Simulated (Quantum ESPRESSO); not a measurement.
# TiB2 (P6/mmm): functionals and potentials for phonons, part 2 of 4

How much do the vibrations of TiB2 (P6/mmm) move from one level of theory to another?

Quantum ESPRESSO 7.5; DFT LDA, scalar-relativistic, plane waves, PseudoDojo norm-conserving pseudopotentials.

So far. Step 2 (A first look): No gap opens on this mesh, so smearing is kept; the start stands at -11 GPa. Step 4 (Self-consistent run for the response): The cell stands at -0.012 GPa, close enough for phonons.

### Step 5. Linear response at Γ

At q = 0 one unit cell holds all displacements; symmetry groups them into irreducible representations that are solved one by one. With smeared occupations no response to a homogeneous field can be asked.

File ph.in:

```
phonons
 &inputph
    prefix='x',
    outdir='./tmp',
    fildyn='g.dyn',
    tr2_ph=1.0d-18,
    alpha_mix(1)=0.4,
    nmix_ph=8,
 /
0.000000000000 0.000000000000 0.000000000000
```

The run is started by

```console
$ OMP_NUM_THREADS=1 mpirun -n 8 ph.x -nk 8 -in ph.in > ph.out
```

Output:

```text
[banners, grids, parts of the stress and lines that vanish by symmetry left out]
[banner, memory and clock lines left out]
Program PHONON v.7.5

     ./tmp/x.save/

     IMPORTANT: XC functional enforced from input :
     Exchange-correlation= PW
                           (   1   4   0   0   0   0   0)
     Any further DFT definition will be discarded
     Please, verify this is what you really want

     G-vector sticks info

     Reading collected, re-writing distributed wavefunctions in ./tmp/

     Number and degeneracy of irreps per q-point
       N         xq(1)         xq(2)         xq(3)   N irreps
       1   0.000000000   0.000000000   0.000000000       6
        1   2   1   1   2   2

     Calculation of q =    0.0000000   0.0000000   0.0000000

     phonons

     bravais-lattice index     =            0
     lattice parameter (alat)  =       5.6578  a.u.
     unit-cell volume          =     165.5826 (a.u.)^3
     number of atoms/cell      =            3
     number of atomic types    =            2
     kinetic-energy cut-off    =      84.0000  Ry
     charge density cut-off    =     336.0000  Ry
     convergence threshold     =      1.0E-18
     beta                      =       0.4000
     number of iterations used =            8
     Exchange-correlation= PW
                           (   1   4   0   0   0   0   0)

     celldm(1)=    5.65779  celldm(2)=    0.00000  celldm(3)=    0.00000
     celldm(4)=    0.00000  celldm(5)=    0.00000  celldm(6)=    0.00000

     crystal axes: (cart. coord. in units of alat)
               a(1) = (  1.0000  0.0000  0.0000 )
               a(2) = ( -0.5000  0.8660  0.0000 )
               a(3) = (  0.0000  0.0000  1.0557 )

     reciprocal axes: (cart. coord. in units 2 pi/alat)
               b(1) = (  1.0000  0.5774 -0.0000 )
               b(2) = (  0.0000  1.1547  0.0000 )
               b(3) = (  0.0000 -0.0000  0.9472 )

     Atoms inside the unit cell:

     Cartesian axes

     site n.  atom      mass           positions (alat units)
        1  Ti     47.8670   tau(    1) = (    0.00000    0.00000    0.00000  )
        2  B      10.8100   tau(    2) = (   -0.00000    0.57735    0.52785  )
        3  B      10.8100   tau(    3) = (    0.50000    0.28868    0.52785  )

     Computing dynamical matrix for
                    q = (   0.0000000   0.0000000   0.0000000 )

     25 Sym.Ops. (with q -> -q+G )

     G cutoff =  272.4417  (  17207 G-vectors)     FFT grid: ( 36, 36, 36)

     number of k points=   189  Marzari-Vanderbilt smearing, width (Ry)=  0.0200

     PseudoPot. # 1 for Ti read from file:
     ./pseudo/Ti.upf
     Pseudo is Norm-conserving + core correction, Zval = 12.0
     Using radial grid of 1568 points,  6 beta functions with:
                l(1) =   0
                l(2) =   0
                l(3) =   1
                l(4) =   1
                l(5) =   2
                l(6) =   2

     PseudoPot. # 2 for B  read from file:
     ./pseudo/B.upf
     Pseudo is Norm-conserving + core correction, Zval =  3.0
     Using radial grid of 1498 points,  4 beta functions with:
                l(1) =   0
                l(2) =   0
                l(3) =   1
                l(4) =   1

     Mode symmetry, D_6h(6/mmm) point group:

     Atomic displacements:
     There are    6 irreducible representations

     Representation     1      1 modes -  To be done

     Representation     2      2 modes -  To be done

     Representation     3      1 modes -  To be done

     Representation     4      1 modes -  To be done

     Representation     5      2 modes -  To be done

     Representation     6      2 modes -  To be done

     Alpha used in Ewald sum =   2.8000

     Representation #   1 mode #   1

     Self-consistent Calculation
      iter #   1   av.it.:   5.4
      thresh= 1.000E-02 alpha_mix =  0.400 |ddv_scf|^2 =  4.522E-08
      iter #   2   av.it.:  11.4
      thresh= 2.127E-05 alpha_mix =  0.400 |ddv_scf|^2 =  1.107E-08
      iter #   3   av.it.:  11.8
      thresh= 1.052E-05 alpha_mix =  0.400 |ddv_scf|^2 =  1.493E-10
      iter #   4   av.it.:  11.3
      thresh= 1.222E-06 alpha_mix =  0.400 |ddv_scf|^2 =  1.545E-12
      iter #   5   av.it.:  12.0
      thresh= 1.243E-07 alpha_mix =  0.400 |ddv_scf|^2 =  8.675E-15
      iter #   6   av.it.:  12.3
      thresh= 9.314E-09 alpha_mix =  0.400 |ddv_scf|^2 =  1.013E-16
      iter #   7   av.it.:  12.0
      thresh= 1.006E-09 alpha_mix =  0.400 |ddv_scf|^2 =  1.205E-18
      iter #   8   av.it.:  12.2
      thresh= 1.098E-10 alpha_mix =  0.400 |ddv_scf|^2 =  2.802E-21

     End of self-consistent calculation

     Convergence has been achieved

     Representation #   2 modes #   2   3

     Self-consistent Calculation
      iter #   1   av.it.:   6.8
      thresh= 1.000E-02 alpha_mix =  0.400 |ddv_scf|^2 =  2.066E-07
      iter #   2   av.it.:  13.0
      thresh= 4.546E-05 alpha_mix =  0.400 |ddv_scf|^2 =  2.745E-08
      iter #   3   av.it.:  13.8
      thresh= 1.657E-05 alpha_mix =  0.400 |ddv_scf|^2 =  1.230E-10
      iter #   4   av.it.:  14.1
      thresh= 1.109E-06 alpha_mix =  0.400 |ddv_scf|^2 =  2.914E-12
      iter #   5   av.it.:  13.6
      thresh= 1.707E-07 alpha_mix =  0.400 |ddv_scf|^2 =  2.729E-13
      iter #   6   av.it.:  14.8
      thresh= 5.224E-08 alpha_mix =  0.400 |ddv_scf|^2 =  1.018E-15
[...]
End of self-consistent calculation

     Convergence has been achieved

     Representation #   3 mode #   4

     Self-consistent Calculation
[...]
End of self-consistent calculation

     Convergence has been achieved

     Representation #   4 mode #   5

     Self-consistent Calculation
[...]
End of self-consistent calculation

     Convergence has been achieved

     Representation #   5 modes #   6   7

     Self-consistent Calculation
[...]
End of self-consistent calculation

     Convergence has been achieved

     Representation #   6 modes #   8   9

     Self-consistent Calculation
[...]
iter #   3   av.it.:  14.1
      thresh= 7.348E-05 alpha_mix =  0.400 |ddv_scf|^2 =  7.036E-09
      iter #   4   av.it.:  15.1
      thresh= 8.388E-06 alpha_mix =  0.400 |ddv_scf|^2 =  3.978E-11
      iter #   5   av.it.:  14.2
      thresh= 6.307E-07 alpha_mix =  0.400 |ddv_scf|^2 =  7.050E-12
      iter #   6   av.it.:  14.8
      thresh= 2.655E-07 alpha_mix =  0.400 |ddv_scf|^2 =  2.911E-13
      iter #   7   av.it.:  14.6
      thresh= 5.395E-08 alpha_mix =  0.400 |ddv_scf|^2 =  6.106E-17
      iter #   8   av.it.:  13.7
      thresh= 7.814E-10 alpha_mix =  0.400 |ddv_scf|^2 =  1.978E-17
      iter #   9   av.it.:  14.7
      thresh= 4.447E-10 alpha_mix =  0.400 |ddv_scf|^2 =  4.533E-20

     End of self-consistent calculation

     Convergence has been achieved

     Number of q in the star =    1
     List of q in the star:
          1   0.000000000   0.000000000   0.000000000

     Diagonalizing the dynamical matrix

     q = (    0.000000000   0.000000000   0.000000000 )

 **************************************************************************
     freq (    1) =       0.048483 [THz] =       1.617233 [cm-1]
     freq (    2) =       0.071866 [THz] =       2.397201 [cm-1]
     freq (    3) =       0.071866 [THz] =       2.397201 [cm-1]
     freq (    4) =      16.082115 [THz] =     536.441619 [cm-1]
     freq (    5) =      16.082115 [THz] =     536.441619 [cm-1]
     freq (    6) =      16.186866 [THz] =     539.935716 [cm-1]
     freq (    7) =      17.162896 [THz] =     572.492573 [cm-1]
     freq (    8) =      27.600299 [THz] =     920.646882 [cm-1]
     freq (    9) =      27.600299 [THz] =     920.646882 [cm-1]
 **************************************************************************

     Mode symmetry, D_6h(6/mmm) point group:

     freq (   1-   1) =          1.6  [cm-1]   --> A_2u            I
     freq (   2-   3) =          2.4  [cm-1]   --> E_1u            I
     freq (   4-   5) =        536.4  [cm-1]   --> E_1u            I
     freq (   6-   6) =        539.9  [cm-1]   --> A_2u            I
     freq (   7-   7) =        572.5  [cm-1]   --> B_1g
     freq (   8-   9) =        920.6  [cm-1]   --> E_2g            R
```

The job ended after 3.2 min (8 MPI ranks of Arm Neoverse V2, shared host; 26 min of CPU time).

Numbers from this step:

```
largest acoustic frequency at the zone centre before the sum rule : 2.4 cm⁻¹
highest optical zone-centre mode (no LO-TO term)                  : 920.6 cm⁻¹
lowest optical zone-centre mode                                   : 536.4 cm⁻¹
```

The acoustic modes at Γ come out as far as 2.4 cm⁻¹ from zero, where they should vanish, a small numerical error.

### Step 6. Zone-centre analysis

A rigid shift of the crystal must cost nothing, but grids and finite bases break this; the acoustic sum rule is imposed before the matrix is diagonalised again.

File dynmat.in:

```
 &input
    fildyn='g.dyn',
    asr='crystal',
    fileig='dynmat.eig',
 /
```

The run is started by

```console
$ dynmat.x -in dynmat.in > dynmat.out
```

Output:

```text
[banner, memory and clock lines left out]
Program DYNMAT v.7.5

     Reading Dynamical Matrix from file g.dyn
     ...Force constants read
     ...epsilon and Z* not read (not found on file)
     Acoustic Sum Rule: || Z*(ASR) - Z*(orig)|| =    0.000000E+00
     Acoustic Sum Rule: ||dyn(ASR) - dyn(orig)||=    2.632191E-05
     A direction for q was not specified:TO-LO splitting will be absent

     Polarizability (A^3 units)
     multiply by 1.000000 for Clausius-Mossotti correction
         0.000000    0.000000    0.000000
         0.000000    0.000000    0.000000
         0.000000    0.000000    0.000000

     IR activities are in (D/A)^2/amu units

# mode   [cm-1]    [THz]      IR
    1     -0.00   -0.0000    0.0000
    2      0.00    0.0000    0.0000
    3      0.00    0.0000    0.0000
    4    536.45   16.0823    0.0000
    5    536.45   16.0823    0.0000
    6    539.94   16.1870    0.0000
    7    572.49   17.1629    0.0000
    8    920.65   27.6003    0.0000
    9    920.65   27.6003    0.0000

[end of the log left out, with the tail of the file of modes that dynmat.x writes under the same name]
```

Elapsed: 0.47 s, on 1 thread.

This step gave:

```
lowest optical zone-centre mode : 536.5 cm⁻¹
```

Unit eigenvectors of the mass-weighted matrix after the sum rule; no LO-TO term. Modes at Γ, with each element's share of the kinetic energy:

| mode | frequency (cm⁻¹) | symmetry | Ti % | B % |
| --- | --- | --- | --- | --- |
| 1 | 0.0 | acoustic | 69 | 31 |
| 2 | 0.0 | acoustic | 69 | 31 |
| 3 | 0.0 | acoustic | 69 | 31 |
| 4 | 536.4 | E1u | 31 | 69 |
| 5 | 536.4 | E1u | 31 | 69 |
| 6 | 539.9 | A2u | 31 | 69 |
| 7 | 572.5 | B1g | 0 | 100 |
| 8 | 920.6 | E2g | 0 | 100 |
| 9 | 920.6 | E2g | 0 | 100 |

Displacements in mode 4 (536.4 cm⁻¹), the largest set to 1:
```
Ti1 -0.37 -0.45  0.00
B2   0.81  1.00  0.00
B3   0.81  1.00  0.00
```

Displacements in mode 7 (572.5 cm⁻¹), the largest set to 1:
```
Ti1  0.00  0.00  0.00
B2   0.00  0.00  1.00
B3   0.00  0.00 -1.00
```

The rule moves no optical mode by more than 0.1 cm⁻¹.

### Step 7. Relaxation, PBE, PseudoDojo NC

Each level has its own equilibrium cell, and frequencies belong to that cell.

The potential files change with the level, under the same file names as before.

This step: DFT PBE, scalar-relativistic, plane waves, PseudoDojo norm-conserving pseudopotentials (Quantum ESPRESSO 7.5).

File relax.in:

```
 &control
    calculation='vc-relax',
    prefix='x',
    outdir='./tmp',
    pseudo_dir='./pseudo',
    tprnfor=.true.,
    tstress=.true.,
    forc_conv_thr=2.0d-05,
    etot_conv_thr=1.0d-07,
    nstep=40,
 /
 &system
    ibrav=0,
    nat=3,
    ntyp=2,
    ecutwfc=101,
    occupations='smearing',
    smearing='mv',
    degauss=0.02,
 /
 &electrons
    conv_thr=1.0d-11,
    mixing_beta=0.7,
    electron_maxstep=100,
 /
 &ions
 /
 &cell
    press_conv_thr=0.2,
 /
ATOMIC_SPECIES
 Ti     47.8670  Ti.upf
 B      10.8100  B.upf
CELL_PARAMETERS angstrom
     2.993974625    0.000000000    0.000000000
    -1.496987312    2.592858084    0.000000000
     0.000000000    0.000000000    3.160757846
ATOMIC_POSITIONS crystal
 Ti     0.000000000   0.000000000   0.000000000
 B      0.333333333   0.666666667   0.500000000
 B      0.666666667   0.333333333   0.500000000
K_POINTS automatic
 15 15 12 0 0 0
```

The run is started by

```console
$ OMP_NUM_THREADS=1 mpirun -n 8 pw.x -nk 8 -in relax.in > relax.out
```

Output:

```text
[banners, grids, parts of the stress and lines that vanish by symmetry left out]
[banner, memory and clock lines left out]
Program PWSCF v.7.5

[...]
kinetic-energy cutoff     =     101.0000  Ry
     charge density cutoff     =     404.0000  Ry
     scf convergence threshold =      1.0E-11
[...]
energy convergence thresh.=      1.0E-07
     force convergence thresh. =      2.0E-05
     press convergence thresh. =      2.0E-01
     Exchange-correlation= PBE
                           (   1   4   3   4   0   0   0)
[...]
24 Sym. Ops., with inversion, found
[...]
number of k points=   189  Marzari-Vanderbilt smearing, width (Ry)=  0.0200
[...]
End of self-consistent calculation
[...]
the Fermi energy is    15.9403 ev
!    total energy              =    -130.70628450 Ry
[...]
scf convergence threshold =      1.0E-13
[...]
press convergence thresh. =      2.0E-01
     Exchange-correlation= PBE
                           (   1   4   3   4   0   0   0)
[...]
24 Sym. Ops., with inversion, found
[...]
number of k points=   189  Marzari-Vanderbilt smearing, width (Ry)=  0.0200
[...]
End of self-consistent calculation
[...]
the Fermi energy is    15.2010 ev
!    total energy              =    -130.70933615 Ry
[...]
convergence has been achieved in  14 iterations
[...]
atom    1 type  1   force =     0.00000000   -0.00000000   -0.00000000
     atom    2 type  2   force =     0.00000000    0.00000000    0.00000000
     atom    3 type  2   force =    -0.00000000    0.00000000   -0.00000000
     Total force =     0.000000     Total SCF correction =     0.000000
[...]
total   stress  (Ry/bohr**3)                   (kbar)     P=       -0.00
[...]
XML data file, charge density, pseudopotentials, collected wavefunctions
```

It took 85 s on 8 MPI ranks.

Relaxation path:

| step | energy less that of the first step (eV) | largest force (eV/Å) | pressure (GPa) | volume (Å³) |
| --- | --- | --- | --- | --- |
| 1 | 0.0000 | 0.0000 | 12.17 | 24.54 |
| 2 | -0.0344 | 0.0000 | -4.32 | 26.09 |
| 3 | -0.0413 | 0.0000 | -0.27 | 25.68 |
| 4 | -0.0414 | 0.0000 | 0.04 | 25.65 |
| 5 | -0.0414 | 0.0000 | 0.01 | 25.66 |
| 6 | -0.0414 | 0.0000 | 0.00 | 25.66 |
| 7 | -0.0415 | 0.0000 | 0.00 | 25.66 |

| conventional cell, symmetrised | before | after | change |
| --- | --- | --- | --- |
| a (Å) | 2.994 | 3.031 | +1.2 % |
| b (Å) | 2.994 | 3.031 | +1.2 % |
| c (Å) | 3.161 | 3.225 | +2.0 % |
| volume (Å³/atom) | 8.18 | 8.55 | +4.6 % |

The relaxed structure:

```
CELL_PARAMETERS angstrom
3.03132 0.00000 0.00000
-1.51566 2.62520 0.00000
0.00000 0.00000 3.22458
ATOMIC_POSITIONS crystal
Ti 0.00000 0.00000 0.00000
B 0.33333 0.66667 0.50000
B 0.66667 0.33333 0.50000
```

Read from the output:

```yaml
volume_per_atom: 8.554 Å³
pressure: 0 GPa
```

The volume changes by +4.6 % from the cell with which this run began.

### Step 8. Self-consistent run for the response, PBE, PseudoDojo NC

File scf.in:

```
 &control
    calculation='scf',
    prefix='x',
    outdir='./tmp',
    pseudo_dir='./pseudo',
    tprnfor=.true.,
    tstress=.true.,
 /
 &system
    ibrav=0,
    nat=3,
    ntyp=2,
    ecutwfc=84.0,
    occupations='smearing',
    smearing='mv',
    degauss=0.02,
 /
 &electrons
    conv_thr=1.0d-12,
    mixing_beta=0.7,
    electron_maxstep=100,
 /
ATOMIC_SPECIES
 Ti     47.8670  Ti.upf
 B      10.8100  B.upf
CELL_PARAMETERS angstrom
     3.031319243    0.000000000    0.000000000
    -1.515659621    2.625199472    0.000000000
     0.000000000    0.000000000    3.224582893
ATOMIC_POSITIONS crystal
 Ti     0.000000000   0.000000000   0.000000000
 B      0.333333333   0.666666667   0.500000000
 B      0.666666667   0.333333333   0.500000000
K_POINTS automatic
 15 15 12 0 0 0
```

The run is started by

```console
$ OMP_NUM_THREADS=1 mpirun -n 8 pw.x -nk 8 -in scf.in > scf.out
```

Output:

```text
[banners, grids, parts of the stress and lines that vanish by symmetry left out]
[banner, memory and clock lines left out]
Program PWSCF v.7.5

[...]
kinetic-energy cutoff     =      84.0000  Ry
     charge density cutoff     =     336.0000  Ry
     scf convergence threshold =      1.0E-12
[...]
Exchange-correlation= PBE
                           (   1   4   3   4   0   0   0)
[...]
24 Sym. Ops., with inversion, found
[...]
number of k points=   189  Marzari-Vanderbilt smearing, width (Ry)=  0.0200
[...]
End of self-consistent calculation
[...]
the Fermi energy is    15.2010 ev
!    total energy              =    -130.70930405 Ry
[...]
convergence has been achieved in  13 iterations
[...]
atom    1 type  1   force =     0.00000000    0.00000000    0.00000000
     atom    2 type  2   force =     0.00000000    0.00000000    0.00000000
     atom    3 type  2   force =     0.00000000    0.00000000    0.00000000
     Total force =     0.000000     Total SCF correction =     0.000000
[...]
total   stress  (Ry/bohr**3)                   (kbar)     P=        0.00
[...]
XML data file, charge density, pseudopotentials, collected wavefunctions
```

Run time: 13 s. Hardware: 8 MPI ranks.

### Step 9. Linear response at Γ, PBE, PseudoDojo NC

It starts from a fresh copy of the ground state of step 8.

ph.in is that of step 5.

The run is started by

```console
$ OMP_NUM_THREADS=1 mpirun -n 8 ph.x -nk 8 -in ph.in > ph.out
```

Output:

```text
[banners, grids, parts of the stress and lines that vanish by symmetry left out]
[banner, memory and clock lines left out]
Program PHONON v.7.5

[...]
Exchange-correlation= PBE
                           (   1   4   3   4   0   0   0)
[...]
kinetic-energy cut-off    =      84.0000  Ry
     charge density cut-off    =     336.0000  Ry
     convergence threshold     =      1.0E-18
[...]
Exchange-correlation= PBE
                           (   1   4   3   4   0   0   0)
[...]
q = (   0.0000000   0.0000000   0.0000000 )
     25 Sym.Ops. (with q -> -q+G )
     G cutoff =  279.2805  (  17999 G-vectors)     FFT grid: ( 36, 36, 36)
     number of k points=   189  Marzari-Vanderbilt smearing, width (Ry)=  0.0200
[...]
Mode symmetry, D_6h(6/mmm) point group:
[...]
Representation #   1 mode #   1
[...]
End of self-consistent calculation
     Convergence has been achieved
     Representation #   2 modes #   2   3
[...]
Convergence has been achieved
     Representation #   6 modes #   8   9
[...]
End of self-consistent calculation
     Convergence has been achieved
[...]
q = (    0.000000000   0.000000000   0.000000000 )
[...]
freq (    1) =      -0.050610 [THz] =      -1.688161 [cm-1]
     freq (    2) =      -0.050610 [THz] =      -1.688161 [cm-1]
     freq (    3) =       0.026252 [THz] =       0.875660 [cm-1]
     freq (    4) =      15.322075 [THz] =     511.089424 [cm-1]
     freq (    5) =      15.322075 [THz] =     511.089424 [cm-1]
     freq (    6) =      15.380388 [THz] =     513.034526 [cm-1]
     freq (    7) =      16.581575 [THz] =     553.101814 [cm-1]
     freq (    8) =      26.603274 [THz] =     887.389693 [cm-1]
     freq (    9) =      26.603274 [THz] =     887.389693 [cm-1]
[...]
Mode symmetry, D_6h(6/mmm) point group:
     freq (   1-   2) =         -1.7  [cm-1]   --> E_1u            I
     freq (   3-   3) =          0.9  [cm-1]   --> A_2u            I
     freq (   4-   5) =        511.1  [cm-1]   --> E_1u            I
     freq (   6-   6) =        513.0  [cm-1]   --> A_2u            I
     freq (   7-   7) =        553.1  [cm-1]   --> B_1g
     freq (   8-   9) =        887.4  [cm-1]   --> E_2g            R
```

The job ended after 3.5 min (8 MPI ranks; 28 min of CPU time).

Numbers from this step:

- largest acoustic frequency at the zone centre before the sum rule: -1.69 cm⁻¹
- highest optical zone-centre mode (no LO-TO term): 887.4 cm⁻¹
- lowest optical zone-centre mode: 511.1 cm⁻¹

The acoustic modes at Γ come out as far as 1.7 cm⁻¹ from zero, where they should vanish, a small numerical error.

(Part 2 of 4 ends here.)

[Host names and launcher messages were left out of these logs when they were recorded.]

[Logs are printed without paths, hosts, clocks, repeated set-up lines and the standing remarks that a program may print on its own settings, such as how far it seeks lower states.]

[Hosts, paths, dates, database ids (printed as entryN), source tags and the programs' standing remarks are cut or masked in the printed files.]
